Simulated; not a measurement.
## Ba2ZrO4 (I4/mmm) as a reference phase

Aim: the relaxed structure and energy per atom of Ba2ZrO4 (I4/mmm), a reference for formation energies.

Main program and level: unnamed code; plane-wave PAW DFT, PBEsol; relaxation of a reference phase for chemical potentials; PAW set soft_1.

## Step 1: The starting structure

It takes space group I4/mmm (No. 139, tetragonal). Conventional cell: a = 4.204 Å, b = 4.204 Å, c = 13.557 Å, α = 90.00°, β = 90.00°, γ = 90.00°. Ba has 9 O at 2.66 to 2.97 Å nearest. Nearest to Zr lie 6 O at 2.10 to 2.12 Å. O has 1 Zr at 2.12 Å and 5 Ba at 2.66 to 2.97 Å nearest. Nearest to O lie 2 Zr at 2.10 Å and 4 Ba at 2.90 Å. Farther neighbours and most contacts between anions are not listed.

## Step 2: Reference phase

Lattice and positions are set free, within the symmetry that the program keeps.

File pbesol/input.yaml:

```yaml
crystal:
  lattice:
    - [-2.1017716, 2.1017716, 6.7783206]
    - [2.1017716, -2.1017716, 6.7783206]
    - [2.1017716, 2.1017716, -6.7783206]
  atoms:
    - { symbol: Ba, position: [0.64716992, 0.64716992, 0.0] }
    - { symbol: Ba, position: [0.35283008, 0.35283008, 0.0] }
    - { symbol: Zr, position: [0.0, 0.0, 0.0] }
    - { symbol: O, position: [0.84361918, 0.84361918, 0.0] }
    - { symbol: O, position: [0.15638082, 0.15638082, 0.0] }
    - { symbol: O, position: [0.5, 0.0, 0.5] }
    - { symbol: O, position: [0.0, 0.5, 0.5] }
basis:
  ecutwfc: 420
  xc_grid: 2
hamiltonian:
  xc: pbesol
  pseudopotentials: { kind: paw, paw: { folder: soft_1 }, xc_functional: pbe }
kpoints:
  mp_grid: { grid: [9, 9, 9] }
scf:
  occupations: { method: fermi_dirac, width: 0.01 }
  max_iter: 150
output:
  forces: true
  stress: true
relax:
  f_tol: 0.01
  max_steps: 60
  cell: {}
checkpoint:
  write: "../pbesol.run"
  compress: false
  write_wavefunctions: false
  write_every: 100000
```

Run with:

```console
$ dft run input.yaml --threads 4 --pin off --max-ram 15073MiB --backend cpu --events-out ev --progress --plain --runs-dir out
```

Numbers of over 12 decimals in the logs are rounded to 6 here.

The log of the run:

```text
[... repeated set-up lines and file paths are left out, and long positions are rounded to six places ...]
basis.fft_grid_basis auto: the FFT boxes are laid along the combinations [[1, 0, 1], [0, 1, 1], [0, 0, 1]] of the cell's own vectors, 4.204, 4.204 and 7.401 Å long. The dense box has 30×30×50 points. [...]
Engine: dft, x86_64-unknown-linux-gnu
Pseudopotentials: kind: paw
Pseudopotential: Ba, paw, valence charge 10, recommended cutoff 420 eV (normal), soft_1/Ba.paw
Pseudopotential: Zr, paw, valence charge 12, recommended cutoff 420 eV (normal), soft_1/Zr.paw
Pseudopotential: O, paw, valence charge 6, recommended cutoff 420 eV (normal), soft_1/O.paw
Functional definition: PBEsol
  exchange = pbesol_x
  correlation = pbesol_c
Crystal: 7 atoms, lattice volume = 119.771 Å³
Basis set: ecut = 420 eV, 2315 PW (Γ), FFT grids on a1+a3, a2+a3, a3, exchange–correlation on 60×60×100 points (8 copies of the dense FFT grid, shifted against one another)
Bands: 35, of which v1, the nominal top of the filled ones, is band 28 counted from 1 (27 counted from 0)
Symmetry: 16 space group operations
Space group: I4/mmm (ITA 139), of the structure as read, at distance tolerance 4.9e-5 Å
k-points: 75 of 729
Non-local potential: Ba, projectors of the file, l = 0: 3, l = 1: 2, l = 2: 2, l = 3: 2
Non-local potential: Zr, projectors of the file, l = 0: 3, l = 1: 2, l = 2: 2, l = 3: 1
Non-local potential: O, projectors of the file, l = 0: 2, l = 1: 2, l = 2: 1
PAW form: soft (Blöchl's): semilocal exchange-correlation on the pseudo side does not see the compensation charge
PAW frozen core: Ba, regenerated for the run's functional, and the local potential with it (the file was generated under x = pbe(κ = 0.804, μ = 0.219515), c = pbe(β = 0.066725))
PAW frozen core: Zr, regenerated for the run's functional, and the local potential with it (the file was generated under x = pbe(κ = 0.804, μ = 0.219515), c = pbe(β = 0.066725))
PAW frozen core: O, regenerated for the run's functional, and the local potential with it (the file was generated under x = pbe(κ = 0.804, μ = 0.219515), c = pbe(β = 0.066725))
PAW one-centre angular grid: Ba, 194 points (default); XC on 64 Gauss nodes
PAW one-centre angular grid: Zr, 590 points (default); XC on 64 Gauss nodes
PAW one-centre angular grid: O, 110 points (default); XC on 64 Gauss nodes
Initial density: superposition of atomic densities (chi_scale 0.1, normalization cell, long waves kept (reshape's long-wave potential 0.14 eV rms))
Initial wavefunctions: pseudopotential atomic-orbital guess
Functional: x = pbesol(κ = 0.804, μ = 0.123457), c = pbesol(β = 0.046)
SCF iter   1: F=—  HF=-18110.695568 eV  |F-HF|=—  |Δ(HF+E_count)|=         —  Δρ=7.44e-2  dr2=5.96e0  ethr=3.10e-3  ⟨swp⟩=9.1  Hψ=14009  notcnv=0
preconditioner: auto → Resta (q_TF=auto, 2.404 Å⁻¹)  ε∞=4.7  [insulator: Δε(μ)=1.962 eV  Ē_g=11.699 eV  σ=0.010 eV  W_gap=1.00  n_scr=32 (ndim 8)  ℏωp=22.5 eV  f_vac=0.000  D(μ)=0.00/eV (n_scr^D=0)  ε∞_Penn≈4.7]
SCF iter   2: F=—  HF=-18109.682676 eV  |F-HF|=—  |Δ(HF+E_count)|=    1.01e0  Δρ=2.88e-2  dr2=1.26e0  ethr=3.10e-3  ⟨swp⟩=3.0  Hψ=5575  notcnv=0  defer=167
SCF iter   3: F=—  HF=-18109.544960 eV  |F-HF|=—  |Δ(HF+E_count)|=   1.38e-1  Δρ=1.43e-2  dr2=2.98e-1  ethr=2.25e-3  ⟨swp⟩=2.3  Hψ=3778  notcnv=0  defer=165
SCF iter   4: F=—  HF=-18109.542478 eV  |F-HF|=—  |Δ(HF+E_count)|=   2.48e-3  Δρ=5.89e-3  dr2=4.93e-2  ethr=5.32e-4  ⟨swp⟩=3.2  Hψ=5366  notcnv=0  defer=161
SCF iter   5: F=—  HF=-18109.544423 eV  |F-HF|=—  |Δ(HF+E_count)|=   1.94e-3  Δρ=3.04e-3  dr2=9.61e-3  ethr=8.80e-5  ⟨swp⟩=3.1  Hψ=4555  notcnv=0  defer=161
SCF iter   6: F=—  HF=-18109.545581 eV  |F-HF|=—  |Δ(HF+E_count)|=   1.16e-3  Δρ=5.93e-4  dr2=5.37e-4  ethr=1.72e-5  ⟨swp⟩=2.1  Hψ=4195  notcnv=0  defer=161
SCF iter   7: F=—  HF=-18109.546264 eV  |F-HF|=—  |Δ(HF+E_count)|=   6.82e-4  Δρ=1.16e-4  dr2=2.56e-5  ethr=9.59e-7  ⟨swp⟩=2.0  Hψ=4179  notcnv=0  defer=161
SCF iter   8: F=—  HF=-18109.546255 eV  |F-HF|=—  |Δ(HF+E_count)|=   8.16e-6  Δρ=2.15e-5  dr2=7.33e-7  ethr=4.57e-8  ⟨swp⟩=2.0  Hψ=4274  notcnv=0  defer=161
SCF iter   9: F=-18109.546256 eV  HF=-18109.546256 eV  |F-HF|=4.35e-9  |Δ(HF+E_count)|=   7.28e-7  Δρ=4.36e-6  dr2=2.29e-8  ethr=1.79e-10  ⟨swp⟩=4.9  Hψ=9670  notcnv=0
SCF 1 converged in 9 iterations: F = -18109.546256 eV  dr2 = 2.29e-8
  greatest PAW one-centre occupation: 0.996 electrons in one spin orbital (limit 2), on the Zr atom at site 2 (counted from 0), in its partial waves of l = 0
relax step   1: F+E_penalty+E_count = -18109.54625608 eV  Δ(F+E_penalty+E_count) = +0.000e0 eV  max|allowed force component| = 8.106e-2 eV/Å  Δτ_max = 0.0000 Å  P = -3.442 GPa  Ω = 119.771 Å³  (9 SCF iters, dr2 threshold 1.00e-7 eV, accepted)
[... the SCF cycles and remarks between the steps are left out from here to the last step ...]
relax step   2: F+E_penalty+E_count = -18109.30361335 eV  Δ(F+E_penalty+E_count) = +2.426e-1 eV  max|allowed force component| = 1.553e0 eV/Å  Δτ_max = 0.1167 Å  P = +6.105 GPa  Ω = 110.820 Å³  energy of the carried Pulay correction = +1.621e-2 eV  (8 SCF iters, dr2 threshold 7.00e-7 eV, rejected (line search))
relax step   3: F+E_penalty+E_count = -18109.59417001 eV  Δ(F+E_penalty+E_count) = -4.791e-2 eV  max|allowed force component| = 9.163e-2 eV/Å  Δτ_max = 0.0183 Å  P = -0.549 GPa  Ω = 116.685 Å³  energy of the carried Pulay correction = +5.449e-3 eV  (11 SCF iters, accepted)
relax step   4: F+E_penalty+E_count = -18109.59722705 eV  Δ(F+E_penalty+E_count) = -3.057e-3 eV  max|allowed force component| = 4.916e-2 eV/Å  Δτ_max = 0.0050 Å  P = +0.113 GPa  Ω = 116.031 Å³  energy of the carried Pulay correction = +6.621e-3 eV  (5 SCF iters, dr2 threshold 7.00e-7 eV, accepted)
relax step   5: F+E_penalty+E_count = -18109.59754457 eV  Δ(F+E_penalty+E_count) = -3.175e-4 eV  max|allowed force component| = 3.311e-2 eV/Å  Δτ_max = 0.0059 Å  P = -0.037 GPa  Ω = 116.052 Å³  energy of the carried Pulay correction = +6.584e-3 eV  (6 SCF iters, dr2 threshold 1.51e-7 eV, accepted)
relax step   6: F+E_penalty+E_count = -18109.59762352 eV  Δ(F+E_penalty+E_count) = -7.894e-5 eV  max|allowed force component| = 5.629e-3 eV/Å  Δτ_max = 0.0013 Å  P = -0.008 GPa  Ω = 116.056 Å³  energy of the carried Pulay correction = +6.577e-3 eV  (6 SCF iters, dr2 threshold 8.19e-8 eV, accepted)
relax step   7: F+E_penalty+E_count = -18109.59765157 eV  Δ(F+E_penalty+E_count) = -2.805e-5 eV  max|allowed force component| = 2.379e-3 eV/Å  Δτ_max = 0.0002 Å  P = -0.006 GPa  Ω = 116.053 Å³  energy of the carried Pulay correction = +6.582e-3 eV  (5 SCF iters, dr2 threshold 1.45e-8 eV, accepted)
relax step   8: F+E_penalty+E_count = -18109.59204441 eV  Δ(F+E_penalty+E_count) = +5.607e-3 eV  max|allowed force component| = 3.929e-3 eV/Å  Δτ_max = 0.0000 Å  P = -0.089 GPa  Ω = 116.053 Å³  stress off target by 9.71e-2 GPa  SCF on the basis re-selected at this cell (its energy is not comparable with the rows above)  (6 SCF iters)
relax step   9: F+E_penalty+E_count = -18109.59223112 eV  Δ(F+E_penalty+E_count) = -1.867e-4 eV  max|allowed force component| = 9.028e-5 eV/Å  Δτ_max = 0.0005 Å  P = -0.001 GPa  Ω = 115.965 Å³  energy of the carried Pulay correction = +1.597e-4 eV  (4 SCF iters, dr2 threshold 2.36e-8 eV, accepted)
iter 1 solved again at ethr=1.78e-7 eV; its pass at ethr=3.10e-3 eV (dr2=9.94e-5 eV) is discarded
SCF iter   1: F=—  HF=-18109.592124 eV  |F-HF|=—  |Δ(HF+E_count)|=         —  Δρ=5.78e-6  dr2=1.86e-8  ethr=1.78e-7  ⟨swp⟩=3.4  Hψ=21077  notcnv=0
eigensolver tolerance schedule: the retry pair's looser diagonalisation over-reported the residual by 5350.04 of it (diagonalisation noise at 0.44 of the residual, at the tolerance the schedule requests for it); [...]
SCF iter   2: F=—  HF=-18109.592101 eV  |F-HF|=—  |Δ(HF+E_count)|=   2.27e-5  Δρ=3.26e-6  dr2=6.77e-9  ethr=3.32e-11  ⟨swp⟩=3.0  Hψ=5257  notcnv=0
SCF iter   3: F=—  HF=-18109.592101 eV  |F-HF|=—  |Δ(HF+E_count)|=   5.15e-9  Δρ=8.85e-7  dr2=7.20e-10  ethr=1.21e-11  ⟨swp⟩=2.0  Hψ=3921  notcnv=0
SCF iter   4: F=—  HF=-18109.592101 eV  |F-HF|=—  |Δ(HF+E_count)|=  4.00e-10  Δρ=5.64e-7  dr2=1.96e-10  ethr=1.29e-12  ⟨swp⟩=2.0  Hψ=4275  notcnv=0
SCF iter   5: F=-18109.592101 eV  HF=-18109.592101 eV  |F-HF|=2.91e-11  |Δ(HF+E_count)|=  3.27e-11  Δρ=3.01e-7  dr2=4.51e-11  ethr=1.00e-12  ⟨swp⟩=4.5  Hψ=8911  notcnv=0
SCF 10 converged in 5 iterations: F = -18109.592101 eV  dr2 = 4.51e-11
relax step  10: F+E_penalty+E_count = -18109.59210102 eV  Δ(F+E_penalty+E_count) = +1.301e-4 eV  max|allowed force component| = 9.159e-5 eV/Å  Δτ_max = 0.0000 Å  P = -0.002 GPa  Ω = 115.965 Å³  stress off target by 2.54e-3 GPa  SCF on the basis re-selected at this cell (its energy is not comparable with the rows above)  (5 SCF iters)
basis re-selected at this cell: Δ(F+E_penalty+E_count) = +1.301e-4 eV, ΔP = -0.001 GPa vs the last step (what re-selecting the basis moved, of the pressure what is left beyond the Pulay correction that the steps carried, after the strain that the cell walked [...]
SCF converged after 5 iterations
Free energy (F): -18109.592101 eV
Harris-Foulkes:  -18109.592101 eV  (|F-HF|=2.91e-11)
Internal energy: -18109.592101 eV  (E = F + TS)
E sigma→0 (E₀):  -18109.592101 eV
Fermi energy:    10.646480 eV
--- Per-component energies (eV) ---
  E_band       = -120.365676
  E_kinetic    = 1312.332259
  E_local      = -2926.116867  (includes V_loc(G=0)·N_el)
  E_nonlocal   = 472.888805
  E_hartree    = 1090.415918
  E_xc         = -834.878462
  E_vxc        = -808.635668  (∫ρ·V_xc dr)
  E_paw        = -13756.195662  (= ΣΔE_a)
  E_vpaw       = -351.668971  (= ΣTr[D̂ρ^β])
  E_aug_tail   = 0.003040  (compensation charges beyond the density's cutoff)
  E_ewald      = -3468.650881
  E_core_change = 0.609748  (= ΣΔE_core)
  E_smearing   = -0.000000  (= −TS)
  E_closure    = 0.000000  (closes the sum)
  Σ components = -18109.592101   (vs F -18109.592101, Δ=0.00e0)
--- Forces (eV/Å), atoms counted from 1 ---
  atom   1  Ba    -0.00000000    -0.00000000     0.00009159
  atom   2  Ba     0.00000000     0.00000000    -0.00009159
  atom   3  Zr     0.00000000     0.00000000     0.00000000
  atom   4  O      0.00000000    -0.00000000    -0.00008175
  atom   5  O      0.00000000     0.00000000     0.00008175
  atom   6  O      0.00000000     0.00000000    -0.00000000
  atom   7  O      0.00000000     0.00000000    -0.00000000
  max |Σ_I F_I| component: 2.17e-19 eV/Å
--- Stress (GPa, compression-positive) ---
       -0.002409       0.000000       0.000000
        0.000000      -0.002409       0.000000
        0.000000       0.000000      -0.002545
  P = ⅓ Tr σ = -0.0025 GPa (-0.025 kbar)
--- Relaxed structure (8 steps of the walk, 7 accepted, 2 SCFs on fresh bases) ---
  F+E_penalty+E_count = -18109.59210102 eV   max|allowed force component| = 9.159e-5 eV/Å   (the final SCF, on the basis selected at the relaxed cell)
  cell:  # Å, volume = 115.9653 Å³
    - [-2.086029, 2.086029, 6.662349]
    - [2.086029, -2.086029, 6.662349]
    - [2.086029, 2.086029, -6.662349]
  atoms:
    - { symbol: Ba, position: [0.647073, 0.647073, 0] }
    - { symbol: Ba, position: [0.352927, 0.352927, 0] }
    - { symbol: Zr, position: [0, 0, 0] }
    - { symbol: O, position: [0.841708, 0.841708, 0] }
    - { symbol: O, position: [0.158292, 0.158292, 0] }
    - { symbol: O, position: [0.5, 0, 0.5] }
    - { symbol: O, position: [0, 0.5, 0.5] }
```

The job ended after 32 s (4 threads of Intel Xeon Platinum 8259CL at 2.50GHz (Skylake/Cascade Lake), shared host; peak memory 0.69 GiB).

Relaxation path:

```csv
step,energy less that of the first step (eV),largest force component (eV/Å),pressure (GPa),volume (Å³)
1,0.0000,0.0811,-3.44,119.77
2,0.2426,1.5529,6.11,110.82
3,-0.0479,0.0916,-0.55,116.68
4,-0.0510,0.0492,0.11,116.03
5,-0.0513,0.0331,-0.04,116.05
6,-0.0514,0.0056,-0.01,116.06
7,-0.0514,0.0024,-0.01,116.05
8,-0.0458,0.0039,-0.09,116.05
9,-0.0460,0.0001,0.00,115.97
10*,-0.0458,0.0001,0.00,115.97
```

Relaxation steps marked * repeat the geometry before them on a plane-wave basis chosen anew for their cell, so energy and pressure can jump there. The log counts 2 steps on a newly chosen plane-wave basis, not all of them marked here; energy and pressure can jump at such steps. Relaxation step 2 was tried and not accepted.

Forces are held to the 16 operations that the run works with; a distortion that breaks them can't arise in this run.

```csv
"conventional cell, symmetrised",before,after,change
a (Å),4.204,4.172,-0.7 %
b (Å),4.204,4.172,-0.7 %
c (Å),13.557,13.325,-1.7 %
volume (Å³/atom),17.11,16.57,-3.2 %
```

The atoms that moved most (Å, as changes of fractional coordinates times the final cell):

```csv
atom,dx,dy,dz,length
O5,0.000,0.000,0.025,0.025
O4,0.000,0.000,-0.025,0.025
```

Final coordinates:

```xyz
7
Lattice="-2.0860 2.0860 6.6623 2.0860 -2.0860 6.6623 2.0860 2.0860 -6.6623" Properties=species:S:1:pos:R:3 pbc="T T T"
Ba    0.0000    0.0000    8.6221
Ba    0.0000    0.0000    4.7026
Zr    0.0000    0.0000    0.0000
O     0.0000    0.0000   11.2155
O     0.0000    0.0000    2.1092
O     0.0000    2.0860    0.0000
O     2.0860    0.0000    0.0000
```

Numbers from this step:

```yaml
energy_per_atom_on_the_program_s_zero: -2587.0846 eV
```

The relaxation ends with a largest force component of 9.2e-5 eV/Å and a pressure of 0.00 GPa.

## Step 3: Results

```json
{
 "formation energy from Ba (bcc), Zr (hcp) and O (O2 molecule)": "-3.179 eV/atom",
 "volume per atom, start and end": "17.11 and 16.57 Å³",
 "cell vectors at the end, lengths": "7.286, 7.286, 7.286 Å"
}
```

What this shows: The cell shrank by 3.2 % in volume. From the first step to the last the energy fell by 0.046 eV, across changes of basis, and the largest move was 0.025 Å (O5 and 1 other atom alike). The energy per atom is on the program's own zero and has a meaning only in differences between runs alike.

[Logs are printed without paths, hosts, clocks, repeated set-up lines and the standing remarks that a program may print on its own settings, such as how far it seeks lower states.]

[Elemental Th, Pa, Ac and Ra were run at their measured lattice, without relaxation.]

[Hosts, paths, dates, database ids (printed as entryN), source tags and the programs' standing remarks are cut or masked in the printed files.]
